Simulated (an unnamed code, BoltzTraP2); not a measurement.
# Strain and the band edges of CdS (Hawleyite)

Wanted: volume and shear deformation potentials of CdS (Hawleyite), with elastic constants from the same runs.

Calculated with the unnamed code; DFT LDA, scalar-relativistic, plane waves, PAW; PAW set soft_1.

**1. Starting point**

Symmetry: F-43m, No. 216, cubic system. Conventional cell: a = 5.833 Å, b = 5.833 Å, c = 5.833 Å, α = 90.00°, β = 90.00°, γ = 90.00°. Cd has 4 S at 2.53 Å nearest. Nearest to S lie 4 Cd at 2.53 Å. Farther neighbours and most contacts between anions are not listed.

**2. The cell as tabulated**

The cell keeps its given size, so that the results do not carry the functional's error in volume. Symmetry or small forces leave the ions in place.

input.yaml

```yaml
crystal:
  lattice:
    - [0.0, 2.9165, 2.9165]
    - [2.9165, 0.0, 2.9165]
    - [2.9165, 2.9165, 0.0]
  atoms:
    - { symbol: Cd, position: [0.0, 0.0, 0.0] }
    - { symbol: S, position: [0.75, 0.75, 0.75] }
kpoints:
  mp_grid: { grid: [8, 8, 8] }
hamiltonian:
  xc: lda
  pseudopotentials: { kind: paw, paw: { folder: soft_1 }, xc_functional: pbe }
scf:
  occupations: { method: gaussian, width: 0.02 }
output:
  forces: true
  stress: true
  eigenvalues: true
  populations: true
```

The run is started by

```sh
dft run input.yaml --threads 4 --pin off --max-ram 9216MiB --backend cpu --events-out ev --progress --plain --runs-dir out
```

Numbers of over 12 decimals in the logs are rounded to 6 here.

What it wrote:

```text
Engine: dft, aarch64-unknown-linux-gnu
Pseudopotentials: kind: paw
Pseudopotential: Cd, paw, valence charge 20, recommended cutoff 420 eV (normal), soft_1/Cd.paw
Pseudopotential: S, paw, valence charge 6, recommended cutoff 420 eV (normal), soft_1/S.paw
Functional definition: SPW92
  exchange = slater_x
  correlation = pw_c
Crystal: 2 atoms, lattice volume = 49.615 Å³
[...]
k-point 1: bands = [... 9 lower, -0.6462, 5.5327, 6.5009, 6.5009, 8.3861, 12.6860, 13.1630, 13.1630]
  k-point 2: bands = [... 9 lower, -0.6411, 4.0491, 6.2198, 6.2198, 9.1697, 12.6781, 13.4739, 13.4739]
  k-point 28: bands = [... 9 lower, -0.0062, 2.6174, 4.2940, 4.3848, 11.8596, 11.8844, 13.6178, 14.4160]
--- Löwdin populations: 2 sites ---
  site symbol       q [e]
     0     Cd     18.7608
     1      S      7.0293
  spilling = 0.008075 (of n_electrons = 26.000000)
[key lines of the parts left out:]
SCF converged after 7 iterations
Free energy (F): -8988.686626 eV
Fermi energy:    7.058416 eV
P = ⅓ Tr σ = -2.4462 GPa (-24.462 kbar)
```

Elapsed: 0.75 s, on 4 threads of Arm Neoverse V2, shared host; peak memory 0.31 GiB; 2.4 s of CPU time.

This step gave:

* free energy: -8988.6866 eV
* pressure: -2.446 GPa
* energy per atom: -4494.3433 eV
* volume per atom: 24.81 Å³/atom
* VBM k: 0, 0, 0
* CBM k: 0, 0, 0
* gap on the ground-state mesh: 0.8641 eV
* direct gap on the ground-state mesh: 0.8641 eV

At this level the gap is 0.86 eV on the k-mesh of the self-consistent run, which can miss the band edges.

**3. Effective masses**

The curvature is taken from levels at small steps around each extremum, in 13 directions and at two step lengths.

input.yaml, the sections that differ from step 2:

```yaml
scf:
  occupations: { method: gaussian, width: 0.01 }
  n_extra_bands: 8
output:
  eigenvalues: true
  eigenstates:
    kpoints:
      - [0.0, 0.0, 0.0]
      - [0.0, 0.003713403, 0.003713403]
      - [0.003713403, 0.0, 0.003713403]
      - [0.003713403, 0.003713403, 0.0]
      - [0.002625773, 0.002625773, 0.005251545]
      - [-0.002625773, 0.002625773, 0.0]
      - [0.002625773, 0.005251545, 0.002625773]
      - [-0.002625773, 0.0, 0.002625773]
      [... 98 more points cut here ...]
checkpoint:
  read: start.run
  write: ck
  compress: false
  write_wavefunctions: false
  write_every: 100000
# crystal, kpoints, hamiltonian: as in step 2
```

What it wrote:

```text
[...]
Crystal: 2 atoms, lattice volume = 49.615 Å³
Basis set: ecut = 420 eV, 941 PW (Γ)
Bands: 21, of which v1, the nominal top of the filled ones, is band 13 counted from 1 (12 counted from 0)
Symmetry: 24 space group operations
[...]
k-points: 29 of 512 (time reversal used)
[...]
--- Band table (eV; the first three rows and the last of 29) ---
  k-point 0: bands = [... 9 lower, -0.6449, 6.6261, 6.6261, 6.6261, 7.4902, 12.9629, 12.9629, 12.9629, ... 4 higher]
  k-point 1: bands = [... 9 lower, -0.6461, 5.5327, 6.5009, 6.5009, 8.3861, 12.6860, 13.1630, 13.1630, ... 4 higher]
  k-point 2: bands = [... 9 lower, -0.6410, 4.0491, 6.2198, 6.2198, 9.1697, 12.6781, 13.4739, 13.4739, ... 4 higher]
  k-point 28: bands = [... 9 lower, -0.0061, 2.6174, 4.2940, 4.3848, 11.8596, 11.8844, 13.6178, 14.4160, ... 4 higher]
[key lines of the parts left out:]
SCF converged after 2 iterations
Free energy (F): -8988.686626 eV
Fermi energy:    7.058219 eV
```

The job ended after 2 s (4 threads; peak memory 0.31 GiB; 7.4 s of CPU time).

This step gave:

```
gap                             : 0.8641 eV
least direct gap at the extrema : 0.8641 eV
```

Principal masses from central differences at 0.008 and 0.03 1/Å; none where several bands meet, where no mass tensor could be fitted or where the gap at the point is too small for a parabola. Band extrema:

```
      band  point  k1  k2  k3  valleys in the zone  degeneracy  E - E_VBM (eV)  direct gap there (eV)  m1 (m_e)  m2 (m_e)  m3 (m_e)  DOS mass of one valley (m_e)  conductivity mass (m_e)  non-parabolicity (1/eV)
conduction      Γ   0   0   0                    1           1          0.8641                 0.8641     0.098     0.098     0.098                         0.098                    0.098                      1.1
   valence      Γ   0   0   0                    1           3               0                 0.8641         -         -         -                             -                        -                        -
```

The refined gap is 0.864 eV, within a few meV of the value on the ground-state mesh. The valence top is threefold here, which spin–orbit coupling would split.

**4. Strained cell: uniform, +0.5 %**

Uniform scaling of the cell gives the volume potentials and the stiffness against it.

The cell differs from the one that the last finished run ended in (a 4.125 → 4.145 Å, b 4.125 → 4.145 Å, c 4.125 → 4.145 Å).

input.yaml, the sections that differ from step 3:

```yaml
crystal:
  lattice:
    - [0.0, 2.9310825, 2.9310825]
    - [2.9310825, 0.0, 2.9310825]
    - [2.9310825, 2.9310825, 0.0]
  atoms:
    - { symbol: Cd, position: [0.0, 0.0, 0.0] }
    - { symbol: S, position: [0.75, 0.75, 0.75] }
kpoints:
  mp_grid: { grid: [6, 6, 6] }
output:
  forces: true
  stress: true
  eigenvalues: true
  eigenstates: { kpoints: [[0.0, 0.0, 0.0], [0.0, 0.0, 0.0]] }
  write_potential: true
  volumetric_format: npy
# hamiltonian, scf: as in step 3
# checkpoint: removed
```

What it wrote:

```text
[...]
Crystal: 2 atoms, lattice volume = 50.363 Å³
Basis set: ecut = 420 eV, 941 PW (Γ)
Bands: 21, of which v1, the nominal top of the filled ones, is band 13 counted from 1 (12 counted from 0)
Symmetry: 24 space group operations
[...]
k-points: 16 of 216 (time reversal used)
[...]
k-point 0: bands = [... 9 lower, -0.8207, 6.4182, 6.4182, 6.4182, 7.2485, 12.7560, 12.7560, 12.7560, ... 4 higher]
  k-point 1: bands = [... 9 lower, -0.8217, 4.8480, 6.2138, 6.2138, 8.4681, 12.3840, 13.0693, 13.0693, ... 4 higher]
  k-point 2: bands = [... 9 lower, -0.8050, 2.9746, 5.8432, 5.8432, 9.1207, 12.8672, 13.3047, 13.3047, ... 4 higher]
  k-point 15: bands = [... 9 lower, -0.2490, 2.4643, 4.2455, 4.3071, 10.9337, 11.2944, 14.3321, 14.5202, ... 4 higher]
[key lines of the parts left out:]
SCF converged after 7 iterations
Free energy (F): -8988.670451 eV
Fermi energy:    6.833415 eV
P = ⅓ Tr σ = -3.2537 GPa (-32.537 kbar)
```

Wall time 0.66 s (4 threads); peak memory 0.31 GiB.

From the run's Fermi level; bands 1 to 13 are filled. Levels at the listed points:

```
k1  k2  k3  band 11 (eV)  band 12 (eV)  band 13 (eV)  band 14 (eV)  band 15 (eV)  band 16 (eV)
 0   0   0       -0.4152       -0.4152       -0.4152        0.4151         5.923         5.923
 0   0   0       -0.4152       -0.4152       -0.4152        0.4151         5.923         5.923
```

The pressure is -3.25 GPa.

The run ends at a pressure of -3.25 GPa.

**5. Strained cell: uniform, -0.5 %**

The same strain reversed: the difference of the two runs gives the linear term.

The cell differs from the one that the last finished run ended in (a 4.145 → 4.104 Å, b 4.145 → 4.104 Å, c 4.145 → 4.104 Å).

Edit input.yaml of step 4 so:

```diff
@@ -2,5 +2,5 @@
   lattice:
-    - [0.0, 2.9310825, 2.9310825]
-    - [2.9310825, 0.0, 2.9310825]
-    - [2.9310825, 2.9310825, 0.0]
+    - [0.0, 2.9019175, 2.9019175]
+    - [2.9019175, 0.0, 2.9019175]
+    - [2.9019175, 2.9019175, 0.0]
   atoms:
```

What it wrote:

```text
[...]
Crystal: 2 atoms, lattice volume = 48.875 Å³
Basis set: ecut = 420 eV, 941 PW (Γ)
Bands: 21, of which v1, the nominal top of the filled ones, is band 13 counted from 1 (12 counted from 0)
Symmetry: 24 space group operations
[...]
k-points: 16 of 216 (time reversal used)
[...]
k-point 0: bands = [... 9 lower, -0.4669, 6.8446, 6.8446, 6.8446, 7.7386, 13.1749, 13.1749, 13.1749, ... 4 higher]
  k-point 1: bands = [... 9 lower, -0.4680, 5.2423, 6.6279, 6.6279, 8.9588, 12.8203, 13.5005, 13.5005, ... 4 higher]
  k-point 2: bands = [... 9 lower, -0.4498, 3.2879, 6.2358, 6.2358, 9.5990, 13.3546, 13.7389, 13.7389, ... 4 higher]
  k-point 15: bands = [... 9 lower, 0.1496, 2.7499, 4.5437, 4.6269, 11.3432, 11.8121, 14.8351, 14.9865, ... 4 higher]
[key lines of the parts left out:]
SCF converged after 7 iterations
Free energy (F): -8988.693037 eV
Fermi energy:    7.291646 eV
P = ⅓ Tr σ = -1.5568 GPa (-15.568 kbar)
```

It took 0.65 s on 4 threads; peak memory 0.3 GiB; 1.9 s of CPU time.

From the run's Fermi level; bands 1 to 13 are filled. Levels at the listed points:

```
k1  k2  k3  band 11 (eV)  band 12 (eV)  band 13 (eV)  band 14 (eV)  band 15 (eV)  band 16 (eV)
 0   0   0       -0.4471       -0.4471       -0.4471         0.447         5.883         5.883
 0   0   0       -0.4471       -0.4471       -0.4471         0.447         5.883         5.883
```

The pressure is -1.56 GPa.

The run ends at a pressure of -1.56 GPa.

**6. Strained cell: along z, +0.5 %**

A stretch along z lowers the symmetry: it can split degenerate edges and shift valleys on the z axis against those on x and y.

The cell differs from the one that the last finished run ended in (a 4.104 → 4.135 Å, b 4.104 → 4.135 Å, c 4.104 → 4.125 Å).

Edit input.yaml of step 5 so:

```diff
@@ -2,5 +2,5 @@
   lattice:
-    - [0.0, 2.9019175, 2.9019175]
-    - [2.9019175, 0.0, 2.9019175]
-    - [2.9019175, 2.9019175, 0.0]
+    - [0.0, 2.9165, 2.9310825]
+    - [2.9165, 0.0, 2.9310825]
+    - [2.9165, 2.9165, 0.0]
   atoms:
```

What it wrote:

```text
[...]
Crystal: 2 atoms, lattice volume = 49.863 Å³
Basis set: ecut = 420 eV, 941 PW (Γ)
Bands: 21, of which v1, the nominal top of the filled ones, is band 13 counted from 1 (12 counted from 0)
Symmetry: 8 space group operations
[...]
k-points: 30 of 216 (time reversal used)
[...]
k-point 0: bands = [... 9 lower, -0.7026, 6.5478, 6.5633, 6.5633, 7.4098, 12.8937, 12.8945, 12.8945, ... 4 higher]
  k-point 1: bands = [... 9 lower, -0.7040, 4.9774, 6.3433, 6.3563, 8.6296, 12.5275, 13.2077, 13.2156, ... 4 higher]
  k-point 2: bands = [... 9 lower, -0.6872, 3.0774, 5.9631, 5.9812, 9.2782, 13.0268, 13.4336, 13.4633, ... 4 higher]
  k-point 29: bands = [... 9 lower, -0.2704, 2.5007, 4.6692, 4.6692, 9.8894, 10.7319, 15.4150, 17.0633, ... 4 higher]
[key lines of the parts left out:]
SCF converged after 7 iterations
Free energy (F): -8988.679725 eV
Fermi energy:    6.986586 eV
P = ⅓ Tr σ = -2.7175 GPa (-27.175 kbar)
```

Elapsed: 0.96 s, on 4 threads; peak memory 0.32 GiB; 3.1 s of CPU time.

From the run's Fermi level; bands 1 to 13 are filled. Levels at the listed points:

```
k1  k2  k3  band 11 (eV)  band 12 (eV)  band 13 (eV)  band 14 (eV)  band 15 (eV)  band 16 (eV)
 0   0   0       -0.4388       -0.4232       -0.4232        0.4232         5.907         5.908
 0   0   0       -0.4388       -0.4232       -0.4232        0.4232         5.907         5.908
```

The run ends at a pressure of -2.72 GPa.

**7. Strained cell: along z, -0.5 %**

The opposite sign, so that central differences cancel the even orders.

The cell differs from the one that the last finished run ended in (a 4.135 → 4.114 Å, b 4.135 → 4.114 Å, γ 59.8 → 60.2°).

Edit input.yaml of step 6 so:

```diff
@@ -2,4 +2,4 @@
   lattice:
-    - [0.0, 2.9165, 2.9310825]
-    - [2.9165, 0.0, 2.9310825]
+    - [0.0, 2.9165, 2.9019175]
+    - [2.9165, 0.0, 2.9019175]
     - [2.9165, 2.9165, 0.0]
```

What it wrote:

```text
[...]
Crystal: 2 atoms, lattice volume = 49.367 Å³
Basis set: ecut = 420 eV, 941 PW (Γ)
Bands: 21, of which v1, the nominal top of the filled ones, is band 13 counted from 1 (12 counted from 0)
Symmetry: 8 space group operations
[...]
k-points: 30 of 216 (time reversal used)
[...]
k-point 0: bands = [... 9 lower, -0.5846, 6.6951, 6.6951, 6.7106, 7.5731, 13.0335, 13.0335, 13.0345, ... 4 higher]
  k-point 1: bands = [... 9 lower, -0.5861, 5.1088, 6.4813, 6.4943, 8.7932, 12.6729, 13.3510, 13.3598, ... 4 higher]
  k-point 2: bands = [... 9 lower, -0.5691, 3.1818, 6.0940, 6.1121, 9.4376, 13.1893, 13.5769, 13.6095, ... 4 higher]
  k-point 29: bands = [... 9 lower, -0.1290, 2.6399, 4.7490, 4.7490, 9.9911, 10.8287, 15.6664, 17.2492, ... 4 higher]
[key lines of the parts left out:]
SCF converged after 7 iterations
Free energy (F): -8988.687270 eV
Fermi energy:    7.141843 eV
P = ⅓ Tr σ = -2.1522 GPa (-21.522 kbar)
```

Run time: 0.95 s. Hardware: 4 threads; peak memory 0.32 GiB; 3.1 s of CPU time.

From the run's Fermi level; bands 1 to 13 are filled. Levels at the listed points:

```
k1  k2  k3  band 11 (eV)  band 12 (eV)  band 13 (eV)  band 14 (eV)  band 15 (eV)  band 16 (eV)
 0   0   0       -0.4467       -0.4467       -0.4313        0.4313         5.892         5.892
 0   0   0       -0.4467       -0.4467       -0.4313        0.4313         5.892         5.892
```

The run ends at a pressure of -2.15 GPa.

**8. Strained cell: shear along [111], +0.5 %**

A shear along [111] gives the trigonal potential and C44. The ions follow it, since the sublattices can shift against each other.

The cell differs from the one that the last finished run ended in (a 4.114 → 4.145 Å, b 4.114 → 4.145 Å, c 4.125 → 4.145 Å, α 59.9 → 59.3°, β 59.9 → 59.3°, γ 60.2 → 59.3°).

input.yaml, the sections that differ from step 7:

```yaml
crystal:
  lattice:
    - [0.029165, 2.9310825, 2.9310825]
    - [2.9310825, 0.029165, 2.9310825]
    - [2.9310825, 2.9310825, 0.029165]
  atoms:
    - { symbol: Cd, position: [0.0, 0.0, 0.0] }
    - { symbol: S, position: [0.75, 0.75, 0.75] }
relax:
  adjacent_minimum: "off"
  f_tol: 0.002
  max_steps: 30
# kpoints, hamiltonian, scf, output: as in step 7
```

What it wrote:

```text
[...]
k-point 31: bands = [... 9 lower, -0.2855, 2.0743, 5.8967, 5.8967, 9.4804, 13.5352, 13.5352, 13.7728, ... 4 higher]
--- Relaxed structure (4 steps of the walk, 4 accepted, 0 SCFs on fresh bases) ---
  F+E_penalty+E_count = -8988.68247187 eV   max|allowed force component| = 8.238e-4 eV/Å
  atoms:
    - { symbol: Cd, position: [-0.00102409, -0.00102409, -0.00102409] }
    - { symbol: S, position: [0.751024, 0.751024, 0.751024] }
[key lines of the parts left out:]
SCF converged after 2 iterations
Free energy (F): -8988.682472 eV
Fermi energy:    7.069481 eV
P = ⅓ Tr σ = -2.4420 GPa (-24.420 kbar)
```

Elapsed: 2.7 s, on 4 threads; peak memory 0.34 GiB.

From the run's Fermi level; bands 1 to 13 are filled. Levels at the listed points:

```
k1  k2  k3  band 11 (eV)  band 12 (eV)  band 13 (eV)  band 14 (eV)  band 15 (eV)  band 16 (eV)
 0   0   0       -0.4799       -0.4203       -0.4203        0.4202         5.778         5.958
 0   0   0       -0.4799       -0.4203       -0.4203        0.4202         5.778         5.958
```

The relaxation ends 0.5 meV an atom lower, with a largest force component of 8.2e-4 eV/Å.

[end of part 1 of 2]

[Launcher and loader lines and one remark on files are left out of these logs.]

[Logs are printed without paths, hosts, clocks, repeated set-up lines and the standing remarks that a program may print on its own settings, such as how far it seeks lower states.]

[Hosts, paths, dates, database ids (printed as entryN), source tags and the programs' standing remarks are cut or masked in the printed files.]
